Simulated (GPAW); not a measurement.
**Cost against accuracy in the optics of BeS**

How far do the settings move the optical read-outs of BeS? The cell comes from an older database entry, whose edges can differ from later determinations, mostly by under a per cent.

Program: GPAW 26.7.0. Level of theory: DFT, PBE, plane-wave PAW (GPAW data sets), scalar-relativistic, RPA, optical limit. Results are calculated unless marked as measured.

The database entry behind the starting cell differs from later determinations by our own check (0.1 to 0.3 % short, probably kX units), so it need not match the best structure at ambient conditions.

## 1. Starting point

It takes space group F-43m (No. 216, cubic). The conventional cell has a = 4.850 Å, b = 4.850 Å, c = 4.850 Å, α = 90.00°, β = 90.00°, γ = 90.00°. Nearest to S lie 4 Be at 2.10 Å. Be has 4 S at 2.10 Å nearest. Farther neighbours and most contacts between anions are not listed.

Coordinates:

```cif
data_structure
_symmetry_space_group_name_H-M 'P 1'
_symmetry_Int_Tables_number 1
_cell_length_a 3.4295
_cell_length_b 3.4295
_cell_length_c 3.4295
_cell_angle_alpha 60.000
_cell_angle_beta 60.000
_cell_angle_gamma 60.000
_cell_volume 28.52
loop_
_atom_site_label
_atom_site_type_symbol
_atom_site_fract_x
_atom_site_fract_y
_atom_site_fract_z
_atom_site_occupancy
S1 S 0.75000 0.75000 0.75000 1
Be2 Be 0.00000 0.00000 0.00000 1
```

## 2. Bands for the response

At the fixed density, many empty bands are solved on the mesh of the response, since the spectrum sums over them.

This step: DFT, PBE, plane-wave PAW (GPAW data sets), scalar-relativistic, bands at fixed density (GPAW 26.7.0).

nscf.py

```python
from ase.dft.bandgap import bandgap
from gpaw import GPAW, FermiDirac

calc = GPAW('gs.gpw').fixed_density(kpts={'size': (12, 12, 12), 'gamma': True}, nbands=34, convergence={'bands': 28},
                                    occupations=FermiDirac(0.001), txt='nscf.txt')
print('gap (eV)', bandgap(calc, output=None)[0])
print('direct gap (eV)', bandgap(calc, direct=True, output=None)[0])
print('top band over the Fermi level (eV)', min(calc.get_eigenvalues(kpt=k)[27] for k in range(len(calc.get_ibz_k_points()))) - calc.get_fermi_level())
calc.write('full.gpw', mode='all')
```

Run with:

```console
$ OMP_NUM_THREADS=1 python nscf.py
```

Numbers of over 12 decimals in the logs are rounded to 6 here.

The program printed:

```text
Diagonalizing LCAO Hamiltonian
Converting LCAO to pw mode
convergence criteria:
- Maximum integral of absolute [eigenst]ate change: 4e-08 eV^2 / valence electron
maximum number of iterations: 150

SCF iterations
|iter     |      energy | eigst |  dens |
|iter:   1||             | +3.66 |       |
|iter:   2||             | +2.00 |       |
|iter:   3||             | +0.01 |       |
[...]
|iter:   9||             | -6.53 |       |
|iter:  10||             | -7.11 |       |
|iter:  11||             | -7.56c|       |
SCF steps: 11
  __  _  _
 | _ |_)|_||  |
 |__||  | ||/\| - 26.7.0

Versions:
  Python: 3.12.14
  ASE:    3.29.0
  Numpy:  2.5.5
  Scipy:  1.18.1
  Libxc:  7.0.0

Input parameters:
  mode=PW(ecut=500.0),
  convergence={'bands': 28},
  gpts=array([18, 18, 18]),
  kpts=MonkhorstPack(size=(12, 12, 12), gamma=True),
  maxiter=150,
  nbands=34,
  occupations=Occupations(name='fermi-dirac', width=0.001, fixmagmom=False),
  parallel={},
  xc=XC(name='PBE')

--- standard output ---
gap (eV) 3.103316
direct gap (eV) 5.644377
top band over the Fermi level (eV) 39.070479
```

The job ended after 60 s (1 thread of Intel Xeon at 2.50GHz (Skylake/Cascade Lake), shared host; peak memory 0.17 GiB).

Numbers from this step:

| Quantity | Value |
| --- | --- |
| gap on the k-mesh | 3.103 eV |
| direct gap on the mesh | 5.644 eV |

## 3. Dielectric function, RPA

Transitions between filled and empty bands, summed over the zone, give the optical response, so mesh, band count and broadening shape it.

The induced potential is part of this response.

This step: DFT, PBE, plane-wave PAW (GPAW data sets), scalar-relativistic, RPA, optical limit (GPAW 26.7.0).

df.py

```python
from gpaw.response.df import DielectricFunction

df = DielectricFunction('full.gpw', frequencies={'type': 'nonlinear', 'domega0': 0.03, 'omega2': 8},
                        ecut=50,
                        eta=0.15,
                        nbands=28,
                        txt='df.txt')
for direction in ['x']:
    df.get_dielectric_function(xc='RPA', direction=direction, filename=f'df_{direction}.csv')
```

Run with:

```console
$ OMP_NUM_THREADS=1 python df.py
```

The program printed:

```text
Using integrator: PointIntegrator
NonLinearFrequencyDescriptor(from 0.000 to 64.253 eV, 496 points)
Nonperiodic BCs:  [False False False]
Using integrator: PointIntegrator
NonLinearFrequencyDescriptor(from 0.000 to 64.253 eV, 496 points)
Nonperiodic BCs:  [False False False]

Calculating chi0 body with:
    Ground state adapter containing:
    Number of spins: 1
    Number of kpoints: 1728
    Number of irreducible kpoints: 72
    Number of completely occupied states: 4
    Number of partially occupied states: 4

    Linear response parametrization:
    q_c: [0.0, 0.0, 0.0]
[...]
Calculating chi0 optical extensions with:
    Ground state adapter containing:
    Number of spins: 1
    Number of kpoints: 1728
    Number of irreducible kpoints: 72
    Number of completely occupied states: 4
    Number of partially occupied states: 4

    Linear response parametrization:
    Number of frequency points: 496
    Planewave cutoff: 50.0
    Number of bands: 28
    Number of planewaves: 15
    Broadening (eta): 0.15
Integrating chi0 head and wings.

Symmetries of q_c:
    Direct symmetries (Uq -> q): 24
    Indirect symmetries (TUq -> q): 24
In total 48 allowed symmetries.

72 groups of equivalent kpoints. 95.833333% reduction.

Integral kind: spectral function wings
```

Wall time 12 s (1 thread); peak memory 0.18 GiB.

Numbers from this step:

- electronic dielectric constant ε∞, mean over x, y and z (by symmetry where fewer were run): 4.955
- main peak of Im epsilon, first axis: 6.914 eV

Values under the direct gap are tails of Lorentzian lines. Table of Im ε, E ∥ x by photon energy; read off at these points:

| photon energy (eV) | Im ε, E ∥ x |
| --- | --- |
| 0.00 | 0 |
| 0.50 | 0.0102 |
| 1.00 | 0.0209 |
| 1.50 | 0.0331 |
| 2.00 | 0.0475 |
| 2.50 | 0.0658 |
| 3.00 | 0.0903 |
| 3.50 | 0.126 |
| 4.00 | 0.181 |
| 4.50 | 0.281 |
| 5.00 | 0.509 |
| 5.50 | 1.55 |
| 6.00 | 6.44 |
| 6.50 | 11.2 |
| 6.93 | 14.9 |
| 7.00 | 14.2 |
| 7.50 | 11.7 |
| 8.00 | 8.34 |
| 8.50 | 6.17 |
| 9.00 | 5.02 |
| 9.50 | 5.71 |
| 10.00 | 4.47 |
| 10.50 | 2.34 |
| 11.00 | 1.87 |
| 11.50 | 2.65 |
| 12.00 | 2.47 |
| 12.50 | 1.80 |
| 13.00 | 1.55 |
| 13.50 | 1.71 |

The Im ε, E ∥ x has its highest peak at 6.93 eV. 

## 4. Scissors of 0.4 eV

The gap is opened by hand; the transitions move up and the static response falls.

df.py: that of step 3 with these lines changed.

```diff
@@ -6,2 +6,3 @@
                         nbands=28,
+                        eshift=0.4,
                         txt='df.txt')
```

Run with:

```console
$ OMP_NUM_THREADS=1 python df.py
```

The program printed:

```text
Using integrator: PointIntegrator
NonLinearFrequencyDescriptor(from 0.000 to 64.253 eV, 496 points)
Nonperiodic BCs:  [False False False]
Using integrator: PointIntegrator
NonLinearFrequencyDescriptor(from 0.000 to 64.253 eV, 496 points)
Nonperiodic BCs:  [False False False]

Calculating chi0 body with:
    Ground state adapter containing:
    Number of spins: 1
    Number of kpoints: 1728
    Number of irreducible kpoints: 72
    Number of completely occupied states: 4
    Number of partially occupied states: 4

    Linear response parametrization:
    q_c: [0.0, 0.0, 0.0]
[...]
Calculating chi0 optical extensions with:
    Ground state adapter containing:
    Number of spins: 1
    Number of kpoints: 1728
    Number of irreducible kpoints: 72
    Number of completely occupied states: 4
    Number of partially occupied states: 4

    Linear response parametrization:
    Number of frequency points: 496
    Planewave cutoff: 50.0
    Number of bands: 28
    Number of planewaves: 15
    Broadening (eta): 0.15
Integrating chi0 head and wings.

Symmetries of q_c:
    Direct symmetries (Uq -> q): 24
    Indirect symmetries (TUq -> q): 24
In total 48 allowed symmetries.

72 groups of equivalent kpoints. 95.833333% reduction.

Integral kind: spectral function wings
```

Run time: 9.6 s. Hardware: 1 thread; peak memory 0.18 GiB.

Read-outs, printed or worked out from the files:

* electronic dielectric constant ε∞, mean over x, y and z (by symmetry where fewer were run): 4.773
* main peak of Im epsilon, first axis: 7.313 eV

The runs together. Table of Im ε by photon energy; read off at these points:

| photon energy (eV) | base run | scissors of 0.4 eV |
| --- | --- | --- |
| 0.00 | 0 | 0 |
| 0.50 | 0.0102 | 0.00865 |
| 1.00 | 0.0209 | 0.0178 |
| 1.50 | 0.0331 | 0.0279 |
| 2.00 | 0.0475 | 0.0397 |
| 2.50 | 0.0658 | 0.0542 |
| 3.00 | 0.0903 | 0.0731 |
| 3.50 | 0.126 | 0.0989 |
| 4.00 | 0.181 | 0.137 |
| 4.50 | 0.281 | 0.199 |
| 5.00 | 0.509 | 0.313 |
| 5.50 | 1.55 | 0.597 |
| 6.00 | 6.44 | 2.28 |
| 6.50 | 11.2 | 7.09 |
| 6.93 | 14.9 | 11.5 |
| 7.00 | 14.2 | 12.2 |
| 7.32 | 11.2 | 14.9 |
| 7.50 | 11.7 | 12.4 |
| 8.00 | 8.34 | 11.9 |
| 8.50 | 6.17 | 8.25 |
| 9.00 | 5.02 | 5.40 |
| 9.50 | 5.71 | 4.95 |
| 10.00 | 4.47 | 5.86 |
| 10.50 | 2.34 | 4.00 |
| 11.00 | 1.87 | 2.21 |
| 11.50 | 2.65 | 1.91 |
| 12.00 | 2.47 | 2.60 |
| 12.50 | 1.80 | 2.40 |
| 13.00 | 1.55 | 1.63 |
| 13.50 | 1.71 | 1.69 |

ε∞ goes from 4.95 to 4.77 and the main peak goes from 6.91 to 7.31 eV, at about the same cost with the bands' step included (this step alone took 9.6 s, against 12 s).

The Im ε (base run) has its highest peak at 6.93 eV. 

## 5. Scissors of 0.8 eV

A scissors shift moves all empty bands up rigidly, as a cheap stand-in for the quasiparticle correction.

df.py: that of step 4 with these lines changed.

```diff
@@ -6,3 +6,3 @@
                         nbands=28,
-                        eshift=0.4,
+                        eshift=0.8,
                         txt='df.txt')
```

Run with:

```console
$ OMP_NUM_THREADS=1 python df.py
```

The program printed:

```text
Using integrator: PointIntegrator
NonLinearFrequencyDescriptor(from 0.000 to 64.253 eV, 496 points)
Nonperiodic BCs:  [False False False]
Using integrator: PointIntegrator
NonLinearFrequencyDescriptor(from 0.000 to 64.253 eV, 496 points)
Nonperiodic BCs:  [False False False]

Calculating chi0 body with:
    Ground state adapter containing:
    Number of spins: 1
    Number of kpoints: 1728
    Number of irreducible kpoints: 72
    Number of completely occupied states: 4
    Number of partially occupied states: 4

    Linear response parametrization:
    q_c: [0.0, 0.0, 0.0]
[...]
Calculating chi0 optical extensions with:
    Ground state adapter containing:
    Number of spins: 1
    Number of kpoints: 1728
    Number of irreducible kpoints: 72
    Number of completely occupied states: 4
    Number of partially occupied states: 4

    Linear response parametrization:
    Number of frequency points: 496
    Planewave cutoff: 50.0
    Number of bands: 28
    Number of planewaves: 15
    Broadening (eta): 0.15
Integrating chi0 head and wings.

Symmetries of q_c:
    Direct symmetries (Uq -> q): 24
    Indirect symmetries (TUq -> q): 24
In total 48 allowed symmetries.

72 groups of equivalent kpoints. 95.833333% reduction.

Integral kind: spectral function wings
```

The job ended after 12 s (1 thread; peak memory 0.18 GiB).

Numbers from this step:

- electronic dielectric constant ε∞, mean over x, y and z (by symmetry where fewer were run): 4.607
- main peak of Im epsilon, first axis: 7.713 eV

The runs together. Im ε against photon energy; read off at these points:

| photon energy (eV) | base run | scissors of 0.8 eV |
| --- | --- | --- |
| 0.00 | 0 | 0 |
| 0.50 | 0.0102 | 0.00743 |
| 1.00 | 0.0209 | 0.0152 |
| 1.50 | 0.0331 | 0.0238 |
| 2.00 | 0.0475 | 0.0336 |
| 2.50 | 0.0658 | 0.0454 |
| 3.00 | 0.0903 | 0.0602 |
| 3.50 | 0.126 | 0.0799 |
| 4.00 | 0.181 | 0.107 |
| 4.50 | 0.281 | 0.149 |
| 5.00 | 0.509 | 0.217 |
| 5.50 | 1.55 | 0.351 |
| 6.00 | 6.44 | 0.714 |
| 6.50 | 11.2 | 3.28 |
| 6.93 | 14.9 | 7.33 |
| 7.00 | 14.2 | 7.83 |
| 7.50 | 11.7 | 13.1 |
| 7.73 | 11.5 | 14.8 |
| 8.00 | 8.34 | 11.6 |
| 8.50 | 6.17 | 11.7 |
| 9.00 | 5.02 | 8.29 |
| 9.50 | 5.71 | 5.08 |
| 10.00 | 4.47 | 5.12 |
| 10.50 | 2.34 | 5.85 |
| 11.00 | 1.87 | 3.50 |
| 11.50 | 2.65 | 2.06 |
| 12.00 | 2.47 | 2.04 |
| 12.50 | 1.80 | 2.43 |
| 13.00 | 1.55 | 2.22 |
| 13.50 | 1.71 | 1.55 |

ε∞ goes from 4.95 to 4.61 and the main peak goes from 6.91 to 7.71 eV, at about the same cost with the bands' step included (this step alone took 12 s, against 12 s).

The Im ε (base run) has its highest peak at 6.93 eV. 

## 6. Scissors of 1.2 eV

df.py: that of step 5 with these lines changed.

```diff
@@ -6,3 +6,3 @@
                         nbands=28,
-                        eshift=0.8,
+                        eshift=1.2,
                         txt='df.txt')
```

Run with:

```console
$ OMP_NUM_THREADS=1 python df.py
```

The program printed:

```text
Using integrator: PointIntegrator
NonLinearFrequencyDescriptor(from 0.000 to 64.253 eV, 496 points)
Nonperiodic BCs:  [False False False]
Using integrator: PointIntegrator
NonLinearFrequencyDescriptor(from 0.000 to 64.253 eV, 496 points)
Nonperiodic BCs:  [False False False]

Calculating chi0 body with:
    Ground state adapter containing:
    Number of spins: 1
    Number of kpoints: 1728
    Number of irreducible kpoints: 72
    Number of completely occupied states: 4
    Number of partially occupied states: 4

    Linear response parametrization:
    q_c: [0.0, 0.0, 0.0]
[...]
Calculating chi0 optical extensions with:
    Ground state adapter containing:
    Number of spins: 1
    Number of kpoints: 1728
    Number of irreducible kpoints: 72
    Number of completely occupied states: 4
    Number of partially occupied states: 4

    Linear response parametrization:
    Number of frequency points: 496
    Planewave cutoff: 50.0
    Number of bands: 28
    Number of planewaves: 15
    Broadening (eta): 0.15
Integrating chi0 head and wings.

Symmetries of q_c:
    Direct symmetries (Uq -> q): 24
    Indirect symmetries (TUq -> q): 24
In total 48 allowed symmetries.

72 groups of equivalent kpoints. 95.833333% reduction.

Integral kind: spectral function wings
```

Elapsed: 10 s, on 1 thread; peak memory 0.18 GiB.

This step gave:

| Item | Value |
| --- | --- |
| electronic dielectric constant ε∞, mean over x, y and z (by symmetry where fewer were run) | 4.457 |
| main peak of Im epsilon, first axis | 8.111 eV |

The runs together. Im ε against photon energy; read off at these points:

| photon energy (eV) | base run | scissors of 1.2 eV |
| --- | --- | --- |
| 0.00 | 0 | 0 |
| 0.50 | 0.0102 | 0.00643 |
| 1.00 | 0.0209 | 0.0131 |
| 1.50 | 0.0331 | 0.0204 |
| 2.00 | 0.0475 | 0.0287 |
| 2.50 | 0.0658 | 0.0384 |
| 3.00 | 0.0903 | 0.0504 |
| 3.50 | 0.126 | 0.0658 |
| 4.00 | 0.181 | 0.0865 |
| 4.50 | 0.281 | 0.116 |
| 5.00 | 0.509 | 0.161 |
| 5.50 | 1.55 | 0.238 |
| 6.00 | 6.44 | 0.395 |
| 6.50 | 11.2 | 0.879 |
| 6.93 | 14.9 | 3.58 |
| 7.00 | 14.2 | 4.37 |
| 7.50 | 11.7 | 8.80 |
| 8.00 | 8.34 | 14.1 |
| 8.09 | 8.25 | 14.8 |
| 8.50 | 6.17 | 11.3 |
| 9.00 | 5.02 | 10.7 |
| 9.50 | 5.71 | 8.02 |
| 10.00 | 4.47 | 5.11 |
| 10.50 | 2.34 | 5.37 |
| 11.00 | 1.87 | 5.40 |
| 11.50 | 2.65 | 3.09 |
| 12.00 | 2.47 | 1.94 |
| 12.50 | 1.80 | 2.24 |
| 13.00 | 1.55 | 2.38 |
| 13.50 | 1.71 | 2.04 |

ε∞ goes from 4.95 to 4.46 and the main peak goes from 6.91 to 8.11 eV, at about the same cost with the bands' step included (this step alone took 10 s, against 12 s).

The Im ε (base run) has its highest peak at 6.93 eV. 

(Continued in part 2 of 2.)

[Machine, clock and banner lines and Python warnings are left out of the logs.]

[Logs are printed without paths, hosts, clocks, repeated set-up lines and the standing remarks that a program may print on its own settings, such as how far it seeks lower states.]

[Hosts, paths, dates, database ids (printed as entryN), source tags and the programs' standing remarks are cut or masked in the printed files.]
